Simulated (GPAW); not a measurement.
**Optical spectrum of PbO (Litharge), level by level**

Aim: to see which settings the spectrum of PbO (Litharge) depends on, and what each costs. The cell comes from an older database entry, whose edges can differ from later determinations, mostly by under a per cent.

Program: GPAW 26.7.0. Level of theory: DFT, LDA, plane-wave PAW (GPAW data sets), scalar-relativistic, RPA, optical limit. Results are calculated unless marked as measured.

The database entry behind the starting cell differs from later determinations by our own check (an axis about 0.4 % long against later determinations), so it need not match the best structure at ambient conditions.

## Step 1: Set-up

Symmetry: P4/nmm, No. 129, tetragonal system. Conventional cell: a = 3.990 Å, b = 3.990 Å, c = 5.010 Å, α = 90.00°, β = 90.00°, γ = 90.00°. Nearest to Pb lie 4 O at 2.33 Å. Nearest to O lie 4 Pb at 2.33 Å. Farther neighbours and most contacts between anions are not listed.

Structure file:

```cif
data_structure
_symmetry_space_group_name_H-M 'P 1'
_symmetry_Int_Tables_number 1
_cell_length_a 3.9900
_cell_length_b 3.9900
_cell_length_c 5.0100
_cell_angle_alpha 90.000
_cell_angle_beta 90.000
_cell_angle_gamma 90.000
_cell_volume 79.76
loop_
_atom_site_label
_atom_site_type_symbol
_atom_site_fract_x
_atom_site_fract_y
_atom_site_fract_z
_atom_site_occupancy
Pb1 Pb 0.50000 0.00000 0.76000 1
Pb2 Pb 0.00000 0.50000 0.24000 1
O3 O 0.50000 0.50000 0.00000 1
O4 O 0.00000 0.00000 0.00000 1
```

## Step 2: Ground state

First the ground state: is it a metal or has it a gap?

This step: DFT, LDA, plane-wave PAW (GPAW data sets), scalar-relativistic, ground state (GPAW 26.7.0).

File gs.py:

```python
from ase import Atoms
from ase.dft.bandgap import bandgap
from gpaw import GPAW, PW, FermiDirac

atoms = Atoms(['Pb', 'Pb', 'O', 'O'],
              cell=[[3.990000000000, 0.000000000000, 0.000000000000],
                    [0.000000000000, 3.990000000000, 0.000000000000],
                    [0.000000000000, 0.000000000000, 5.010000000000]],
              scaled_positions=[[0.500000000000, 0.000000000000, 0.760000000000],
                                [0.000000000000, 0.500000000000, 0.240000000000],
                                [0.500000000000, 0.500000000000, 0.000000000000],
                                [0.000000000000, 0.000000000000, 0.000000000000]],
              pbc=[True, True, True])
atoms.calc = GPAW(mode=PW(400), xc='LDA', kpts={'size': (6, 6, 5), 'gamma': True},
                  occupations=FermiDirac(0.05), maxiter=150, txt='gs.txt')
print('energy (eV)', atoms.get_potential_energy())
print('Fermi level (eV)', atoms.calc.get_fermi_level())
print('valence electrons', atoms.calc.get_number_of_electrons())
print('gap (eV)', bandgap(atoms.calc, output=None)[0])
print('direct gap (eV)', bandgap(atoms.calc, direct=True, output=None)[0])
atoms.calc.write('gs.gpw')
```

Run with:

```
> OMP_NUM_THREADS=1 python gs.py
```

Numbers of over 12 decimals in the logs are rounded to 6 here.

Output:

```text
__  _  _
 | _ |_)|_||  |
 |__||  | ||/\| - 26.7.0

Versions:
  Python: 3.12.14
  ASE:    3.29.0
  Numpy:  2.5.5
  Scipy:  1.18.1
  Libxc:  7.0.0

Input parameters:
  mode=PW(ecut=400.0),
  kpts=MonkhorstPack(size=(6, 6, 5), gamma=True),
  maxiter=150,
  occupations=Occupations(name='fermi-dirac', width=0.05, fixmagmom=False),
  xc=XC(name='LDA')

Diagonalizing LCAO Hamiltonian
Converting LCAO to pw mode
   .---------.
[...]
|         24 |        11.663 |     0.000 |
|         25 |        11.663 |     0.000 |

Gap: 1.053 eV
Transition (v -> c):
  (s=0, k=0, n=19, [0.00, 0.00, 0.00]) -> (s=0, k=27, n=20, [0.50, 0.50, 0.00])
Direct/indirect transitions are different
Direct gap: 2.005 eV
Transition at: (s=0, k=27, n=19, [0.50, 0.50, 0.00])

--- standard output ---
energy (eV) -21.488638
Fermi level (eV) 5.764960
valence electrons 40.0
gap (eV) 1.052950
direct gap (eV) 2.005147
[key lines of the parts left out:]
Converged in 10 steps
Free energy:     -21.488638
dipole moment: (-28.102791, -28.102791, -28.383180)  # |e|*Ang
```

Run time: 19 s. Hardware: 1 thread of Arm Neoverse V1, shared host; peak memory 0.16 GiB.

Numbers from this step:

```
energy                 : -21.49 eV
Fermi energy           : 5.765 eV
gap on the k-mesh      : 1.053 eV
direct gap on the mesh : 2.005 eV
electrons              : 40
```

There is a gap, 1.05 eV on this mesh (points off the mesh can give less), so no carriers' term is needed.

## Step 3: Bands for the response

The response needs many more empty bands than the density does.

This step: DFT, LDA, plane-wave PAW (GPAW data sets), scalar-relativistic, bands at fixed density (GPAW 26.7.0).

File nscf.py:

```python
from ase.dft.bandgap import bandgap
from gpaw import GPAW, FermiDirac

calc = GPAW('gs.gpw').fixed_density(kpts={'size': (8, 8, 6), 'gamma': True}, nbands=65, convergence={'bands': 59},
                                    occupations=FermiDirac(0.001), txt='nscf.txt')
print('gap (eV)', bandgap(calc, output=None)[0])
print('direct gap (eV)', bandgap(calc, direct=True, output=None)[0])
print('top band over the Fermi level (eV)', min(calc.get_eigenvalues(kpt=k)[58] for k in range(len(calc.get_ibz_k_points()))) - calc.get_fermi_level())
calc.write('full.gpw', mode='all')
```

Run with:

```
> OMP_NUM_THREADS=1 python nscf.py
```

Output:

```text
Diagonalizing LCAO Hamiltonian
Converting LCAO to pw mode
convergence criteria:
- Maximum integral of absolute [eigenst]ate change: 4e-08 eV^2 / valence electron
maximum number of iterations: 150

SCF iterations
|iter     |      energy | eigst |  dens |
|iter:   1||             | +3.36 |       |
|iter:   2||             | +2.19 |       |
|iter:   3||             | +1.15 |       |
[...]
|iter:  13||             | -6.78 |       |
|iter:  14||             | -7.32 |       |
|iter:  15||             | -7.76c|       |
SCF steps: 15
  __  _  _
 | _ |_)|_||  |
 |__||  | ||/\| - 26.7.0

Versions:
  Python: 3.12.14
  ASE:    3.29.0
  Numpy:  2.5.5
  Scipy:  1.18.1
  Libxc:  7.0.0

Input parameters:
  mode=PW(ecut=400.0),
  convergence={'bands': 59},
  gpts=array([20, 20, 24]),
  kpts=MonkhorstPack(size=(8, 8, 6), gamma=True),
  maxiter=150,
  nbands=65,
  occupations=Occupations(name='fermi-dirac', width=0.001, fixmagmom=False),
  parallel={},
  xc=XC(name='LDA')

--- standard output ---
gap (eV) 1.042279
direct gap (eV) 2.005147
top band over the Fermi level (eV) 28.738847
```

It took 2.2 min on 1 thread; peak memory 0.26 GiB.

Numbers from this step:

```
gap on the k-mesh : 1.042 eV
```

## Step 4: Dielectric function, RPA

Local fields let the induced charge screen the field inside the cell, which as a rule lowers ε, most along directions where the density is uneven.

This step: DFT, LDA, plane-wave PAW (GPAW data sets), scalar-relativistic, RPA, optical limit (GPAW 26.7.0).

File df.py:

```python
from gpaw.response.df import DielectricFunction

df = DielectricFunction('full.gpw', frequencies={'type': 'nonlinear', 'domega0': 0.03, 'omega2': 8},
                        ecut=50,
                        eta=0.1,
                        nbands=59,
                        txt='df.txt')
for direction in ['x', 'z']:
    df.get_dielectric_function(xc='RPA', direction=direction, filename=f'df_{direction}.csv')
```

Run with:

```
> OMP_NUM_THREADS=1 python df.py
```

Output:

```text
Using integrator: PointIntegrator
NonLinearFrequencyDescriptor(from 0.000 to 51.418 eV, 469 points)
Nonperiodic BCs:  [False False False]
Using integrator: PointIntegrator
NonLinearFrequencyDescriptor(from 0.000 to 51.418 eV, 469 points)
Nonperiodic BCs:  [False False False]

Calculating chi0 body with:
    Ground state adapter containing:
    Number of spins: 1
    Number of kpoints: 384
    Number of irreducible kpoints: 60
    Number of completely occupied states: 20
    Number of partially occupied states: 20

    Linear response parametrization:
    q_c: [0.0, 0.0, 0.0]
[...]
Calculating chi0 optical extensions with:
    Ground state adapter containing:
    Number of spins: 1
    Number of kpoints: 384
    Number of irreducible kpoints: 60
    Number of completely occupied states: 20
    Number of partially occupied states: 20

    Linear response parametrization:
    Number of frequency points: 469
    Planewave cutoff: 50.0
    Number of bands: 59
    Number of planewaves: 65
    Broadening (eta): 0.1
Integrating chi0 head and wings.

Symmetries of q_c:
    Direct symmetries (Uq -> q): 8
    Indirect symmetries (TUq -> q): 8
In total 16 allowed symmetries.

60 groups of equivalent kpoints. 84.375% reduction.

Integral kind: spectral function wings
```

Elapsed: 20 s, on 1 thread; peak memory 0.31 GiB.

Numbers from this step:

* electronic dielectric constant ε∞, mean over x, y and z (by symmetry where fewer were run): 6.644
* main peak of Im epsilon, first axis: 3.924 eV
* centre of weight of the strongest loss peak in the window: 20.75 eV

The Im ε has structure finer than the step of the table below, so its rows give means over 1 eV, whole bins alone (the curve runs from 0 to 28.7 eV). Peaks (eV: height): E ∥ x 3.9: 12.9, 4.5: 11.7, 5.5: 6.94; E ∥ z 4.4: 14.1, 5.5: 5.62, 7.0: 5.23.

Values under the direct gap are tails of Lorentzian lines. Table of Im ε by photon energy; means over each step:

| photon energy (eV) | E ∥ x | E ∥ z |
| --- | --- | --- |
| 1 | 0.0775 | 0.0666 |
| 2 | 0.596 | 0.478 |
| 3 | 4.27 | 3.66 |
| 4 | 10.7 | 10.0 |
| 5 | 7.03 | 7.06 |
| 6 | 5.64 | 3.93 |
| 7 | 4.46 | 4.32 |
| 8 | 2.42 | 2.38 |
| 9 | 2.17 | 1.44 |
| 10 | 2.24 | 1.48 |
| 11 | 1.71 | 1.75 |
| 12 | 0.902 | 1.01 |
| 13 | 0.803 | 0.676 |
| 14 | 1.00 | 0.526 |
| 15 | 1.34 | 1.04 |
| 16 | 1.09 | 0.783 |
| 17 | 0.794 | 0.512 |
| 18 | 0.866 | 0.556 |
| 19 | 0.847 | 0.699 |
| 20 | 0.615 | 0.567 |
| 21 | 0.517 | 0.577 |
| 22 | 0.487 | 0.588 |
| 23 | 0.639 | 0.676 |
| 24 | 0.387 | 0.509 |
| 25 | 0.314 | 0.434 |
| 26 | 0.299 | 0.380 |
| 27 | 0.258 | 0.392 |
| 28 | 0.247 | 0.499 |

## Step 5: Fewer bands

The geometry of step 4 again, with the band count changed.

How many empty bands does the window need?

Changes to df.py since step 4:

```diff
@@ -5,5 +5,5 @@
                         eta=0.1,
-                        nbands=59,
+                        nbands=33,
                         txt='df.txt')
-for direction in ['x', 'z']:
+for direction in ['x']:
     df.get_dielectric_function(xc='RPA', direction=direction, filename=f'df_{direction}.csv')
```

Run with:

```
> OMP_NUM_THREADS=1 python df.py
```

Output:

```text
Using integrator: PointIntegrator
NonLinearFrequencyDescriptor(from 0.000 to 36.247 eV, 421 points)
Nonperiodic BCs:  [False False False]
Using integrator: PointIntegrator
NonLinearFrequencyDescriptor(from 0.000 to 36.247 eV, 421 points)
Nonperiodic BCs:  [False False False]

Calculating chi0 body with:
    Ground state adapter containing:
    Number of spins: 1
    Number of kpoints: 384
    Number of irreducible kpoints: 60
    Number of completely occupied states: 20
    Number of partially occupied states: 20

    Linear response parametrization:
    q_c: [0.0, 0.0, 0.0]
[...]
Calculating chi0 optical extensions with:
    Ground state adapter containing:
    Number of spins: 1
    Number of kpoints: 384
    Number of irreducible kpoints: 60
    Number of completely occupied states: 20
    Number of partially occupied states: 20

    Linear response parametrization:
    Number of frequency points: 421
    Planewave cutoff: 50.0
    Number of bands: 33
    Number of planewaves: 65
    Broadening (eta): 0.1
Integrating chi0 head and wings.

Symmetries of q_c:
    Direct symmetries (Uq -> q): 8
    Indirect symmetries (TUq -> q): 8
In total 16 allowed symmetries.

60 groups of equivalent kpoints. 84.375% reduction.

Integral kind: spectral function wings
```

Elapsed: 11 s, on 1 thread; peak memory 0.3 GiB.

Read-outs, printed or worked out from the files:

- electronic dielectric constant ε∞ along x: 6.747
- main peak of Im epsilon, first axis: 3.926 eV

The runs together. Im ε against photon energy; read off at these points:

| photon energy (eV) | base run | fewer bands |
| --- | --- | --- |
| 0.00 | 0 | 0 |
| 0.50 | 0.0315 | 0.0313 |
| 1.00 | 0.0722 | 0.0717 |
| 1.50 | 0.148 | 0.147 |
| 2.00 | 0.775 | 0.771 |
| 2.50 | 1.33 | 1.32 |
| 3.00 | 4.47 | 4.41 |
| 3.50 | 9.48 | 9.33 |
| 3.94 | 12.8 | 12.8 |
| 4.00 | 12.0 | 11.9 |
| 4.50 | 11.6 | 11.6 |
| 5.00 | 5.85 | 5.90 |
| 5.50 | 6.88 | 6.93 |
| 6.00 | 5.59 | 5.59 |
| 6.50 | 5.57 | 5.58 |
| 6.66 | 6.55 | 6.60 |
| 7.00 | 3.97 | 4.04 |
| 7.50 | 2.62 | 2.67 |
| 8.00 | 2.36 | 2.41 |
| 8.50 | 2.46 | 2.51 |
| 9.00 | 2.15 | 2.20 |
| 9.50 | 2.08 | 2.13 |
| 10.00 | 2.48 | 2.56 |
| 10.50 | 1.96 | 2.05 |
| 11.00 | 1.60 | 1.73 |
| 11.50 | 1.16 | - |
| 12.00 | 0.765 | - |
| 12.50 | 0.826 | - |
| 13.00 | 0.823 | - |
| 13.50 | 1.01 | - |
| 14.00 | 0.893 | - |
| 14.50 | 1.25 | - |
| 15.00 | 1.29 | - |
| 15.50 | 1.43 | - |
| 16.00 | 1.04 | - |
| 16.50 | 0.991 | - |
| 17.00 | 0.745 | - |
| 17.50 | 0.712 | - |
| 18.00 | 0.863 | - |
| 18.50 | 0.929 | - |
| 19.00 | 0.867 | - |
| 19.50 | 0.684 | - |
| 20.00 | 0.626 | - |
| 20.50 | 0.549 | - |
| 21.00 | 0.508 | - |
| 21.50 | 0.468 | - |
| 22.00 | 0.467 | - |
| 22.50 | 0.562 | - |
| 23.00 | 0.712 | - |
| 23.50 | 0.558 | - |
| 24.00 | 0.349 | - |
| 24.50 | 0.308 | - |
| 25.00 | 0.316 | - |
| 25.50 | 0.316 | - |
| 26.00 | 0.303 | - |
| 26.50 | 0.276 | - |
| 27.00 | 0.248 | - |
| 27.50 | 0.246 | - |
| 28.00 | 0.264 | - |
| 28.50 | 0.215 | - |

ε∞ along x goes from 6.85 to 6.75 and the main peak hardly moves (3.924 to 3.926 eV), at about the same cost with the bands' step included (this step alone took 11 s, against 20 s). The two runs hold different numbers of directions, so their times don't compare closely.

## Step 6: Bootstrap kernel with scissors of 1 eV

A long-range kernel whose strength is iterated with ε.

This step: DFT, LDA, plane-wave PAW (GPAW data sets), scalar-relativistic, linear-response TDDFT with the bootstrap kernel, optical limit (GPAW 26.7.0).

File df.py:

```python
from gpaw.response.df import DielectricFunction

df = DielectricFunction('full.gpw', frequencies={'type': 'nonlinear', 'domega0': 0.03, 'omega2': 8},
                        ecut=50,
                        eta=0.1,
                        nbands=59,
                        eshift=1,
                        txt='df.txt')
for direction in ['x']:
    df.get_dielectric_function(xc='Bootstrap', direction=direction, filename=f'df_{direction}.csv')
```

Run with:

```
> OMP_NUM_THREADS=1 python df.py
```

Output:

```text
Using integrator: PointIntegrator
NonLinearFrequencyDescriptor(from 0.000 to 51.418 eV, 469 points)
Nonperiodic BCs:  [False False False]
Using integrator: PointIntegrator
NonLinearFrequencyDescriptor(from 0.000 to 51.418 eV, 469 points)
Nonperiodic BCs:  [False False False]

Calculating chi0 body with:
    Ground state adapter containing:
    Number of spins: 1
    Number of kpoints: 384
    Number of irreducible kpoints: 60
    Number of completely occupied states: 20
    Number of partially occupied states: 20

    Linear response parametrization:
    q_c: [0.0, 0.0, 0.0]
[...]
Calculating chi0 optical extensions with:
    Ground state adapter containing:
    Number of spins: 1
    Number of kpoints: 384
    Number of irreducible kpoints: 60
    Number of completely occupied states: 20
    Number of partially occupied states: 20

    Linear response parametrization:
    Number of frequency points: 469
    Planewave cutoff: 50.0
    Number of bands: 59
    Number of planewaves: 65
    Broadening (eta): 0.1
Integrating chi0 head and wings.

Symmetries of q_c:
    Direct symmetries (Uq -> q): 8
    Indirect symmetries (TUq -> q): 8
In total 16 allowed symmetries.

60 groups of equivalent kpoints. 84.375% reduction.

Integral kind: spectral function wings
```

The job ended after 20 s (1 thread; peak memory 0.31 GiB).

Numbers from this step:

| Quantity | Value |
| --- | --- |
| electronic dielectric constant ε∞ along x | 6.659 |
| main peak of Im epsilon, first axis | 4.432 eV |
| centre of weight of the strongest loss peak in the window | 21.78 eV |

The Im ε has structure finer than the step of the table below, so its rows give means over 0.5 eV, whole bins alone (the curve runs from 0 to 28.7 eV). Peaks (eV: height): base run 3.94: 12.9, 4.47: 11.7, 5.51: 6.94; bootstrap kernel with scissors of 1 eV 4.42: 16.6, 5.42: 11.9.

The runs together. The Im ε by photon energy; means over each step:

| photon energy (eV) | base run | bootstrap kernel with scissors of 1 eV |
| --- | --- | --- |
| 0.5 | 0.0318 | 0.0209 |
| 1.0 | 0.0734 | 0.0452 |
| 1.5 | 0.157 | 0.0778 |
| 2.0 | 0.559 | 0.130 |
| 2.5 | 1.49 | 0.253 |
| 3.0 | 3.78 | 0.896 |
| 3.5 | 9.01 | 2.62 |
| 4.0 | 11.1 | 7.22 |
| 4.5 | 10.3 | 15.2 |
| 5.0 | 6.04 | 12.4 |
| 5.5 | 5.81 | 10.0 |
| 6.0 | 5.51 | 5.53 |
| 6.5 | 5.92 | 5.64 |
| 7.0 | 4.22 | 5.33 |
| 7.5 | 2.87 | 5.39 |
| 8.0 | 2.40 | 3.62 |
| 8.5 | 2.37 | 2.53 |
| 9.0 | 2.18 | 2.22 |
| 9.5 | 2.08 | 2.23 |
| 10.0 | 2.37 | 2.04 |
| 10.5 | 2.11 | 1.99 |
| 11.0 | 1.72 | 2.26 |
| 11.5 | 1.15 | 1.97 |
| 12.0 | 0.811 | 1.58 |
| 12.5 | 0.847 | 1.07 |
| 13.0 | 0.768 | 0.769 |
| 13.5 | 0.913 | 0.816 |
| 14.0 | 0.958 | 0.752 |
| 14.5 | 1.27 | 0.901 |
| 15.0 | 1.30 | 0.950 |
| 15.5 | 1.35 | 1.26 |
| 16.0 | 1.04 | 1.28 |
| 16.5 | 0.940 | 1.31 |
| 17.0 | 0.774 | 0.999 |
| 17.5 | 0.755 | 0.906 |
| 18.0 | 0.871 | 0.750 |
| 18.5 | 0.924 | 0.738 |
| 19.0 | 0.863 | 0.853 |
| 19.5 | 0.706 | 0.900 |
| 20.0 | 0.619 | 0.833 |
| 20.5 | 0.546 | 0.682 |
| 21.0 | 0.514 | 0.599 |
| 21.5 | 0.484 | 0.532 |
| 22.0 | 0.476 | 0.501 |
| 22.5 | 0.557 | 0.475 |
| 23.0 | 0.679 | 0.467 |
| 23.5 | 0.554 | 0.550 |
| 24.0 | 0.363 | 0.667 |
| 24.5 | 0.315 | 0.535 |
| 25.0 | 0.316 | 0.355 |
| 25.5 | 0.319 | 0.307 |
| 26.0 | 0.301 | 0.310 |
| 26.5 | 0.276 | 0.314 |
| 27.0 | 0.254 | 0.295 |
| 27.5 | 0.252 | 0.271 |
| 28.0 | 0.256 | 0.250 |

ε∞ along x goes from 6.85 to 6.66, the main peak goes from 3.92 to 4.43 eV and the centre of weight of the strongest loss peak goes from 20.8 to 21.8 eV, at about the same cost with the bands' step included (this step alone took 20 s, against 20 s). Kernel and scissors change together here, so their effects are mixed. The two runs hold different numbers of directions, so their times don't compare closely.

[end of part 1 of 2]

[Machine, clock and banner lines and Python warnings are left out of the logs.]

[Logs are printed without paths, hosts, clocks, repeated set-up lines and the standing remarks that a program may print on its own settings, such as how far it seeks lower states.]

[Hosts, paths, dates, database ids (printed as entryN), source tags and the programs' standing remarks are cut or masked in the printed files.]
